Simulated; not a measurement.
## HCl (Fmmm): phonons up a ladder of methods

Which level is worth its cost for the vibrations of HCl (Fmmm)?

Calculated with an electronic-structure code; DFT PBEsol, scalar-relativistic, plane waves, PAW, in the first sound run; inputs show where later runs differ.

This is a report of a sequence of runs, with most program output left out.

The database entry behind the starting cell is an old determination (1933), so it need not match the best structure at ambient conditions.

## 1. Starting point

Symmetry: Fmmm, No. 69, orthorhombic system. Conventional cell: a = 5.030 Å, b = 5.350 Å, c = 5.710 Å, α = 90.00°, β = 90.00°, γ = 90.00°. Nearest to H lie 2 Cl at 2.52 Å. Cl has 2 H at 2.52 Å nearest. Farther neighbours and most contacts between anions are not listed.

Coordinates:

```cif
data_structure
_symmetry_space_group_name_H-M 'Fmmm'
_symmetry_Int_Tables_number 69
_cell_length_a 5.0300
_cell_length_b 5.3500
_cell_length_c 5.7100
_cell_angle_alpha 90.000
_cell_angle_beta 90.000
_cell_angle_gamma 90.000
_cell_volume 153.66
loop_
_atom_site_label
_atom_site_type_symbol
_atom_site_symmetry_multiplicity
_atom_site_Wyckoff_symbol
_atom_site_fract_x
_atom_site_fract_y
_atom_site_fract_z
_atom_site_occupancy
H1 H 4 a 0.00000 0.00000 0.00000 1
Cl1 Cl 4 b 0.50000 0.00000 0.00000 1
```

## 2. Coarse relaxation

The start is far from rest, so a relaxation with loose tolerances brings it close first.

Input file input.yaml:

```yaml
crystal:
  lattice:
    - [0.0, 2.675, 2.855]
    - [2.515, 0.0, 2.855]
    - [2.515, 2.675, 0.0]
  atoms:
    - { symbol: H, position: [0.0, 0.0, 0.0] }
    - { symbol: Cl, position: [0.5, 0.5, 0.5] }
kpoints:
  mp_grid: { grid: [6, 6, 6] }
hamiltonian:
  xc: pbesol
scf:
  occupations: { method: gaussian, width: 0.1 }
output:
  forces: true
  stress: true
  eigenvalues: true
relax:
  adjacent_minimum: "off"
  f_tol: 0.05
  max_steps: 80
  cell: { stress_tol: 0.5 }
```

The run is started by

```
> dft run input.yaml --threads 4 --pin off --max-ram 7168MiB --backend cpu --events-out ev --progress --plain --runs-dir out
```

Elapsed: 6.7 s, on 4 threads of Arm Neoverse V2, shared host; peak memory 0.27 GiB.

Step by step:

| step | energy less that of the first step (eV) | largest force component (eV/Å) | pressure (GPa) | volume (Å³) |
| --- | --- | --- | --- | --- |
| 1 | 0.0000 | 0.0000 | -10.79 | 38.41 |
| 2 | -0.2950 | 0.0000 | -11.12 | 34.70 |
| 3 | -0.5664 | 0.0000 | -10.80 | 31.64 |
| 4 | -0.8209 | 0.0000 | -9.83 | 29.33 |
| 5 | -1.0817 | 0.0000 | -8.19 | 27.42 |
| 6 | -1.3619 | 0.0000 | -5.87 | 25.82 |
| 7 | -1.6518 | 0.0000 | -2.57 | 24.45 |
| 8 | -1.9245 | 0.0000 | 2.21 | 23.55 |
| 9 | -2.1225 | 0.0000 | 4.95 | 24.24 |
| 10 | -2.2414 | 0.0000 | 5.74 | 25.40 |
| 11 | -2.3254 | 0.0000 | 3.74 | 27.43 |
| 12 | -2.3811 | 0.0000 | 1.83 | 29.93 |
| 13 | -2.4100 | 0.0000 | 0.78 | 32.49 |
| 14 | -2.4194 | 0.0000 | 0.08 | 35.04 |
| 15* | -2.4366 | 0.0000 | 0.48 | 35.04 |
| 16 | -2.4445 | 0.0000 | 0.24 | 37.41 |
| 17 | -2.4474 | 0.0000 | 0.09 | 39.79 |
| 18 | -2.4476 | 0.0000 | 0.03 | 40.92 |
| 19* | -2.4506 | 0.0000 | 0.08 | 40.92 |

Relaxation steps marked * repeat the geometry before them on a plane-wave basis chosen anew for their cell, so energy and pressure can jump there.

The run keeps the 8 symmetry operations that it works with, so distortions that break them were not tested.

| cell as run | before | after | change |
| --- | --- | --- | --- |
| a (Å) | 3.912 | 5.163 | +32.0 % |
| b (Å) | 3.805 | 3.975 | +4.5 % |
| c (Å) | 3.672 | 3.946 | +7.5 % |
| α (°) | 63.08 | 81.36 | +29.0 % |
| β (°) | 60.12 | 49.56 | -17.6 % |
| γ (°) | 56.80 | 49.08 | -13.6 % |
| volume (Å³/atom) | 19.21 | 20.46 | +6.5 % |

Final coordinates:

```
H Cl
1.0
     0.00000    3.63551    3.66655
     1.53490    0.00000    3.66655
     1.53490    3.63551    0.00000
H Cl
1 1
Direct
  0.00000 0.00000 0.00000
  0.50000 0.50000 0.50000
```

This step gave:

```yaml
pressure: 0.07976 GPa
gap_on_the_k_mesh: 2.762 eV
volume_per_atom: 20.46 Å³
direct_gap_on_mesh: 3.165 eV
```

In this step the volume went from 19.21 to 20.46 Å³/atom.

## 3. Relaxation

Harmonic phonons are second derivatives at a point where the forces vanish, and they are wanted at zero stress, so atoms and cell are relaxed first.

Input file input.yaml:

```yaml
crystal:
  lattice:
    - [0.0, 3.6355088671, 3.6665451023]
    - [1.534902918, 0.0, 3.6665451023]
    - [1.534902918, 3.6355088671, 0.0]
  atoms:
    - { symbol: H, position: [0.0, 0.0, 0.0] }
    - { symbol: Cl, position: [0.5, 0.5, 0.5] }
kpoints:
  mp_grid: { grid: [8, 8, 8] }
hamiltonian:
  xc: pbesol
scf:
  occupations: { method: gaussian, width: 0.02 }
output:
  forces: true
  stress: true
  eigenvalues: true
relax:
  adjacent_minimum: "off"
  f_tol: 0.005
  max_steps: 80
  cell: { stress_tol: 0.05 }
```

It took 4 s on 4 threads; peak memory 0.32 GiB; 14 s of CPU time.

Step by step:

| step | energy less that of the first step (eV) | largest force component (eV/Å) | pressure (GPa) | volume (Å³) |
| --- | --- | --- | --- | --- |
| 1 | 0.0000 | 0.0000 | 0.00 | 40.92 |
| 2 | -0.0001 | 0.0000 | 0.04 | 41.09 |
| 3 | -0.0003 | 0.0000 | 0.11 | 42.18 |
| 4 | -0.0002 | 0.0000 | 0.07 | 42.74 |
| 5 | -0.0002 | 0.0000 | 0.01 | 43.05 |
| 6* | -0.0008 | 0.0000 | 0.02 | 43.05 |

Relaxation steps marked * repeat the geometry before them on a plane-wave basis chosen anew for their cell, so energy and pressure can jump there.

The run keeps the 8 symmetry operations that it works with, so distortions that break them were not tested.

| cell as run | before | after | change |
| --- | --- | --- | --- |
| a (Å) | 5.163 | 5.299 | +2.6 % |
| b (Å) | 3.975 | 4.049 | +1.9 % |
| c (Å) | 3.946 | 4.048 | +2.6 % |
| α (°) | 81.36 | 81.75 | +0.5 % |
| β (°) | 49.56 | 49.13 | -0.9 % |
| γ (°) | 49.08 | 49.11 | +0.1 % |
| volume (Å³/atom) | 20.46 | 21.53 | +5.2 % |

The relaxed structure:

```xyz
2
Lattice="0.0000 3.7462 3.7476 1.5333 0.0000 3.7476 1.5333 3.7462 0.0000" Properties=species:S:1:pos:R:3 pbc="T T T"
H     0.0000    0.0000    0.0000
Cl    1.5333    3.7462    3.7476
```

Numbers from this step:

```yaml
pressure: 0.02204 GPa
gap_on_the_k_mesh: 2.879 eV
volume_per_atom: 21.53 Å³
direct_gap_on_mesh: 3.298 eV
```

In this step the volume went from 20.46 to 21.53 Å³/atom.

## 4. Tight relaxation

Phonons need a cell at rest on their own settings, so the relaxation is repeated with tight tolerances on forces and stress on the k mesh and occupations of the first response run.

input.yaml, the sections that differ from step 3:

```yaml
crystal:
  lattice:
    - [0.0, 3.7462402599, 3.7475644829]
    - [1.5332998583, 0.0, 3.7475644829]
    - [1.5332998583, 3.7462402599, 0.0]
  atoms:
    - { symbol: H, position: [0.0, 0.0, 0.0] }
    - { symbol: Cl, position: [0.5, 0.5, 0.5] }
scf:
  occupations: { method: fixed }
relax:
  adjacent_minimum: "off"
  f_tol: 0.001
  max_steps: 60
  cell: { stress_tol: 0.01 }
# kpoints, hamiltonian, output: as in step 3
```

Run time: 4.3 s. Hardware: 4 threads; peak memory 0.3 GiB.

Step by step:

| step | energy less that of the first step (eV) | largest force component (eV/Å) | pressure (GPa) | volume (Å³) |
| --- | --- | --- | --- | --- |
| 1 | 0.0000 | 0.0000 | 0.02 | 43.05 |
| 2 | 0.0000 | 0.0000 | 0.01 | 43.09 |
| 3 | 0.0001 | 0.0000 | -0.02 | 43.35 |
| 4 | 0.0001 | 0.0000 | -0.01 | 43.47 |
| 5 | 0.0001 | 0.0000 | 0.00 | 43.54 |
| 6* | 0.0000 | 0.0000 | 0.00 | 43.54 |

Relaxation steps marked * repeat the geometry before them on a plane-wave basis chosen anew for their cell, so energy and pressure can jump there.

The run keeps the 8 symmetry operations that it works with, so distortions that break them were not tested.

| cell as run | before | after | change |
| --- | --- | --- | --- |
| a (Å) | 5.299 | 5.328 | +0.6 % |
| b (Å) | 4.049 | 4.068 | +0.5 % |
| c (Å) | 4.048 | 4.068 | +0.5 % |
| α (°) | 81.75 | 81.83 | +0.1 % |
| β (°) | 49.13 | 49.09 | -0.1 % |
| γ (°) | 49.11 | 49.08 | -0.1 % |
| volume (Å³/atom) | 21.53 | 21.77 | +1.1 % |

Final coordinates:

```xyz
2
Lattice="0.0000 3.7676 3.7678 1.5335 0.0000 3.7678 1.5335 3.7676 0.0000" Properties=species:S:1:pos:R:3 pbc="T T T"
H     0.0000    0.0000    0.0000
Cl    1.5335    3.7676    3.7678
```

This step gave:

| Property | Result |
| --- | --- |
| pressure | -0.001256 GPa |
| gap on the k-mesh | 2.888 eV |
| volume per atom | 21.77 Å³ |
| direct gap on mesh | 3.315 eV |

The forces vanish by symmetry and the pressure is -0.001 GPa, within the tolerances set. The cell now holds 21.77 Å³/atom. Within 0.01 Å the structure now has space group I4/mmm, not the Fmmm of the start.

## 5. Phonons at this level, level PBEsol, PAW

Phonons at the base level, against which the other rungs are read.

Input file input.yaml:

```yaml
crystal:
  lattice:
    - [0.0, 3.7676014289, 3.7677659897]
    - [1.5335270859, 0.0, 3.7677659897]
    - [1.5335270859, 3.7676014289, 0.0]
  atoms:
    - { symbol: H, position: [0.0, 0.0, 0.0] }
    - { symbol: Cl, position: [0.5, 0.5, 0.5] }
kpoints:
  mp_grid: { grid: [8, 8, 8] }
hamiltonian:
  xc: pbesol
scf:
  occupations: { method: fixed }
output:
  eigenvalues: true
phonons:
  method: dfpt
  dielectric: true
  rigid_motions: translations
  raman: true
  qmesh: [2, 2, 2]
  temperatures: { t_max: 1000, t_step: 50 }
  qpath:
    path:
      - [[0.0, 0.0, 0.0], [-0.49997816, 1.092e-05, -0.49998908], [4.368e-05, 0.50002184, -0.49997816], [0.0, 0.0, 0.0], [0.0, 0.33283312, 0.33283312]]
      - [[4.368e-05, 0.66718872, -0.33281128], [4.368e-05, 0.50002184, -0.49997816]]
      - [[-0.49997816, 1.092e-05, -0.49998908], [-0.49997816, 0.25001092, -0.24998908], [2.184e-05, 0.50001092, 1.092e-05], [0.0, 0.0, 0.0]]
    npoints: 10
```

Elapsed: 15 min, on 4 threads; peak memory 5.8 GiB; 45 min of CPU time.

Numbers from this step:

| Item | Value |
| --- | --- |
| sum-rule residual before enforcement | 1.95e-4 eV/Å² |
| miss of the charge sum rule | 0.02958 e |
| estimated error of the dielectric tensor | 0.1595 |
| estimated error of the Born charges | 0.2597 e |
| lowest frequency on the path | -1974 cm⁻¹ |
| point group | mmm |
| highest frequency on the path or at a solved wavevector | 1945 cm⁻¹ |
| highest optical mode at the zone centre (no LO-TO term) | -911.0 cm⁻¹ |
| lowest optical zone-centre mode | -1974 cm⁻¹ |
| mean high-frequency dielectric constant | 3.775 |
| largest Born charge (third of the trace) | 2.211 e |
| top of the zone-centre spectrum with the field | 1351 cm⁻¹ |
| lowest mode on the q mesh (acoustic modes at Γ apart) | -1974 cm⁻¹ |

Without the LO-TO term. Patterns of degenerate modes are one choice out of their space. Modes at Γ, with each element's share of the kinetic energy (negative means imaginary):

| mode | frequency (cm⁻¹) | symmetry | H % | Cl % |
| --- | --- | --- | --- | --- |
| 1 | -1973.8 | B3u | 97 | 3 |
| 2 | -911.0 | not assigned | 97 | 3 |
| 3 | -911.0 | not assigned | 97 | 3 |
| 4 | 0.0 | acoustic | 3 | 97 |
| 5 | 0.0 | acoustic | 3 | 97 |
| 6 | 0.0 | acoustic | 3 | 97 |

Displacements in mode 1 (-1973.8 cm⁻¹), the largest set to 1:
```
H1   1.00  0.00  0.00
Cl2 -0.03  0.00  0.00
```

Displacements in mode 3 (-911.0 cm⁻¹), the largest set to 1:
```
H1   0.00  0.00  1.00
Cl2  0.00  0.00 -0.03
```

Interpolated from a 2×2×2 q mesh, rough between the solved points, with the LO-TO term (at Γ the limit along the path; where Γ stands inside the path, tables give the limit on arrival). The phonon branches at the labelled points (cm⁻¹):

| point | branch 1 | branch 2 | branch 3 | branch 4 | branch 5 | branch 6 |
| --- | --- | --- | --- | --- | --- | --- |
| Γ | -1974 | -911 | -889 | 0 | 0 | 0 |
| halfway | -1974 | -912 | -889 | -4 | 20 | 26 |
| X | -1974 | -913 | -889 | -6 | 28 | 36 |
| halfway | -1974 | -904 | -894 | 26 | 35 | 36 |
| M | -1974 | -897 | -897 | 36 | 36 | 40 |
| halfway | -1974 | -908 | -891 | 21 | 28 | 29 |
| Γ | -1974 | -911 | -889 | 0 | 0 | 0 |
| halfway | -235 | -235 | 303 | 377 | 377 | 1945 |
| Z | -228 | -228 | 309 | 386 | 386 | 1786 |
| jump to Z0 | -228 | -228 | 309 | 386 | 386 | 1786 |
| halfway | -716 | -716 | -146 | 70 | 70 | 321 |
| M | -1974 | -897 | -897 | 36 | 36 | 40 |
| jump to X | -1974 | -913 | -889 | -6 | 28 | 36 |
| halfway | -491 | -484 | 138 | 142 | 186 | 1628 |
| P | -165 | -165 | 455 | 650 | 650 | 1868 |
| halfway | -165 | -165 | 456 | 649 | 652 | 1868 |
| N | -165 | -165 | 456 | 648 | 653 | 1869 |
| halfway | -490 | -487 | 138 | 138 | 188 | 1823 |
| Γ | -913 | -911 | 0 | 0 | 0 | 1182 |

Optical modes at the zone centre, without and with the macroscopic field of the longitudinal modes; each column is sorted by frequency, so a row need not hold one and the same mode. Modes with and without the field, by row:

| rank among optical modes | no field (cm⁻¹) | q along (1, 0, 0) (cm⁻¹) | q along (0, 1, 0) (cm⁻¹) |
| --- | --- | --- | --- |
| 1 | -1974 | -911 | -1974 |
| 2 | -911 | -911 | -911 |
| 3 | -911 | 1351 | -888.9 |

High-frequency dielectric tensor, which the program warns is not settled by the k meshes in reach. Tensor:

|  | x | y | z |
| --- | --- | --- | --- |
| x | 7.554 | 0 | 0 |
| y | 0 | 1.886 | 0 |
| z | 0 | 0 | 1.886 |

Born charge (rows field, columns displacement) (e), principal values of the symmetric part by kind of site:

| atom | atoms with these values | low | middle | high | mean |
| --- | --- | --- | --- | --- | --- |
| H1 | 1 | 0.25 | 0.26 | 6.12 | 2.21 |
| Cl2 | 1 | -6.12 | -0.26 | -0.25 | -2.21 |

In full for H1:

```
6.12 0.00 0.00
0.00 0.25 0.00
0.00 0.00 0.26
```

Acoustic zeros apart, the lowest mode solved is imaginary, 1973.8i cm⁻¹, so the energy falls along it.

The log warns of the k mesh: “the force constants stand on the 8×8×8 k-mesh, whose period is 9.34 times the interband length at k = (0.0000, -0.5000, -0.5000), direct gap 3.367 eV, under 14: take them and everything formed from them as unconverged”.

## 6. Relaxation at the next level, level LDA, PAW

LDA is the simplest rung. It overbinds, so a smaller cell is to be expected. The cell is relaxed at this level first, starting from the base cell; the level goes from PBEsol, PAW to LDA, PAW.

This step: DFT LDA, scalar-relativistic, plane waves, PAW.

input.yaml, the sections that differ from step 5:

```yaml
hamiltonian:
  xc: lda
output:
  forces: true
  stress: true
  eigenvalues: true
relax:
  adjacent_minimum: "off"
  f_tol: 0.001
  max_steps: 60
  cell: { stress_tol: 0.01 }
# crystal, kpoints, scf: as in step 5
# phonons: removed
```

The job ended after 5.7 s (4 threads; peak memory 0.32 GiB).

The steps of the relaxation:

| step | energy less that of the first step (eV) | largest force component (eV/Å) | pressure (GPa) | volume (Å³) |
| --- | --- | --- | --- | --- |
| 1 | 0.0000 | 0.0000 | -0.77 | 43.54 |
| 2 | -0.0076 | 0.0000 | -0.61 | 42.01 |
| 3 | -0.0279 | 0.0000 | -0.32 | 37.82 |
| 4 | -0.0417 | 0.0000 | -0.01 | 33.98 |
| 5 | -0.0430 | 0.0000 | -0.04 | 33.06 |
| 6 | -0.0431 | 0.0000 | 0.00 | 32.92 |
| 7 | -0.0431 | 0.0000 | 0.00 | 32.90 |
| 8* | -0.0414 | 0.0000 | -0.02 | 32.90 |
| 9 | -0.0415 | 0.0000 | 0.00 | 32.76 |
| 10* | -0.0415 | 0.0000 | 0.00 | 32.76 |

Relaxation steps marked * repeat the geometry before them on a plane-wave basis chosen anew for their cell, so energy and pressure can jump there.

The run keeps the 8 symmetry operations that it works with, so distortions that break them were not tested.

| cell as run | before | after | change |
| --- | --- | --- | --- |
| a (Å) | 5.328 | 4.627 | -13.2 % |
| b (Å) | 4.068 | 3.612 | -11.2 % |
| c (Å) | 4.068 | 3.612 | -11.2 % |
| α (°) | 81.83 | 79.66 | -2.7 % |
| β (°) | 49.09 | 50.17 | +2.2 % |
| γ (°) | 49.08 | 50.17 | +2.2 % |
| volume (Å³/atom) | 21.77 | 16.38 | -24.8 % |

The relaxed structure:

```cif
data_structure
_symmetry_space_group_name_H-M 'P 1'
_symmetry_Int_Tables_number 1
_cell_length_a 4.6268
_cell_length_b 3.6119
_cell_length_c 3.6119
_cell_angle_alpha 79.658
_cell_angle_beta 50.171
_cell_angle_gamma 50.171
_cell_volume 32.76
loop_
_atom_site_label
_atom_site_type_symbol
_atom_site_fract_x
_atom_site_fract_y
_atom_site_fract_z
_atom_site_occupancy
H1 H 0.00000 0.00000 0.00000 1
Cl2 Cl 0.50000 0.50000 0.50000 1
```

Numbers from this step:

```
pressure           : -1.33e-4 GPa
gap on the k-mesh  : 2.337 eV
volume per atom    : 16.38 Å³
direct gap on mesh : 2.741 eV
```

The volume is 16.38 Å³/atom, -24.8 % against the base level.

The cell shrank by 24.8 % in volume.

## 7. Phonons at this level, level LDA, PAW

Phonons at this level's own cell.

Input file input.yaml:

```yaml
crystal:
  lattice:
    - [0.0, 3.271663167, 3.2716584761]
    - [1.5303742453, 0.0, 3.2716584761]
    - [1.5303742453, 3.271663167, 0.0]
  atoms:
    - { symbol: H, position: [0.0, 0.0, 0.0] }
    - { symbol: Cl, position: [0.5, 0.5, 0.5] }
kpoints:
  mp_grid: { grid: [8, 8, 8] }
hamiltonian:
  xc: lda
scf:
  occupations: { method: fixed }
output:
  eigenvalues: true
phonons:
  method: dfpt
  dielectric: true
  rigid_motions: translations
  raman: true
  qmesh: [2, 2, 2]
  temperatures: { t_max: 1000, t_step: 50 }
  qpath:
    path:
      - [[0.0, 0.0, 0.0], [0.49999928, 0.49999964, -3.6e-07], [-1.43e-06, 0.49999928, -0.50000072], [0.0, 0.0, 0.0], [0.0, -0.35940288, -0.35940288]]
      - [[-1.43e-06, 0.35940216, -0.64059784], [-1.43e-06, 0.49999928, -0.50000072]]
      - [[0.49999928, 0.49999964, -3.6e-07], [0.49999928, 0.24999964, -0.25000036], [-7.2e-07, -3.6e-07, -0.50000036], [0.0, 0.0, 0.0]]
    npoints: 10
```

The job ended after 4.9 min (4 threads; peak memory 3.7 GiB; 19 min of CPU time).

The highest optical mode at the zone centre (no LO-TO term) is -913.6 cm⁻¹, -2.6 cm⁻¹ against the base run, at a volume -24.8 % from the base. Acoustic zeros apart, the lowest mode solved is imaginary, 1877.7i cm⁻¹, so the energy falls along it.

The log warns of the k mesh: “the force constants stand on the 8×8×8 k-mesh, whose period is 9.28 times the interband length at k = (0.0000, -0.5000, -0.5000), direct gap 3.335 eV, under 14: take them and everything formed from them as unconverged”.

## 8. Relaxation at the next level, level PBE, PAW

PBE is the common GGA; it tends to give cells a little large. The cell is relaxed at this level first, starting from the base cell; the level goes from PBEsol, PAW to PBE, PAW.

This step: DFT PBE, scalar-relativistic, plane waves, PAW.

Input file input.yaml:

```yaml
crystal:
  lattice:
    - [0.0, 3.7676014289, 3.7677659897]
    - [1.5335270859, 0.0, 3.7677659897]
    - [1.5335270859, 3.7676014289, 0.0]
  atoms:
    - { symbol: H, position: [0.0, 0.0, 0.0] }
    - { symbol: Cl, position: [0.5, 0.5, 0.5] }
kpoints:
  mp_grid: { grid: [8, 8, 8] }
hamiltonian:
  xc: pbe
scf:
  occupations: { method: fixed }
output:
  forces: true
  stress: true
  eigenvalues: true
relax:
  adjacent_minimum: "off"
  f_tol: 0.001
  max_steps: 60
  cell: { stress_tol: 0.01 }
```

The job ended after 7.5 s (4 threads; peak memory 0.34 GiB; 27 s of CPU time).

The steps of the relaxation:

| step | energy less that of the first step (eV) | largest force component (eV/Å) | pressure (GPa) | volume (Å³) |
| --- | --- | --- | --- | --- |
| 1 | 0.0000 | 0.0000 | 0.55 | 43.54 |
| 2 | -0.0015 | 0.0000 | 0.31 | 44.30 |
| 3 | -0.0040 | 0.0000 | -0.11 | 47.04 |
| 4 | -0.0048 | 0.0000 | 0.06 | 48.37 |
| 5 | -0.0048 | 0.0000 | 0.02 | 49.77 |
| 6 | -0.0047 | 0.0000 | 0.00 | 50.05 |
| 7* | -0.0073 | 0.0000 | 0.04 | 50.05 |
| 8 | -0.0073 | 0.0000 | 0.01 | 51.55 |
| 9 | -0.0071 | 0.0000 | 0.00 | 52.33 |
| 10 | -0.0071 | 0.0000 | 0.00 | 52.43 |
| 11* | -0.0077 | 0.0000 | 0.00 | 52.43 |

Relaxation steps marked * repeat the geometry before them on a plane-wave basis chosen anew for their cell, so energy and pressure can jump there.

The run keeps the 8 symmetry operations that it works with, so distortions that break them were not tested.

| conventional cell, symmetrised | before | after | change |
| --- | --- | --- | --- |
| a (Å) | 5.328 | 5.837 | +9.5 % |
| b (Å) | 5.328 | 5.837 | +9.5 % |
| c (Å) | 3.067 | 3.078 | +0.4 % |
| volume (Å³/atom) | 21.77 | 26.22 | +20.4 % |

The relaxed structure:

```cif
data_structure
_symmetry_space_group_name_H-M 'P 1'
_symmetry_Int_Tables_number 1
_cell_length_a 5.8368
_cell_length_b 4.4048
_cell_length_c 4.4048
_cell_angle_alpha 82.988
_cell_angle_beta 48.506
_cell_angle_gamma 48.506
_cell_volume 52.43
loop_
_atom_site_label
_atom_site_type_symbol
_atom_site_fract_x
_atom_site_fract_y
_atom_site_fract_z
_atom_site_occupancy
H1 H 0.00000 0.00000 0.00000 1
Cl2 Cl 0.50000 0.50000 0.50000 1
```

The volume is 26.22 Å³/atom, +20.4 % against the base level.

The cell grew by 20.4 % in volume.

(Part 1 of 2 ends here.)

[Logs are printed without paths, hosts, clocks, repeated set-up lines and the standing remarks that a program may print on its own settings, such as how far it seeks lower states.]

[Hosts, paths, dates, database ids (printed as entryN), source tags and the programs' standing remarks are cut or masked in the printed files.]
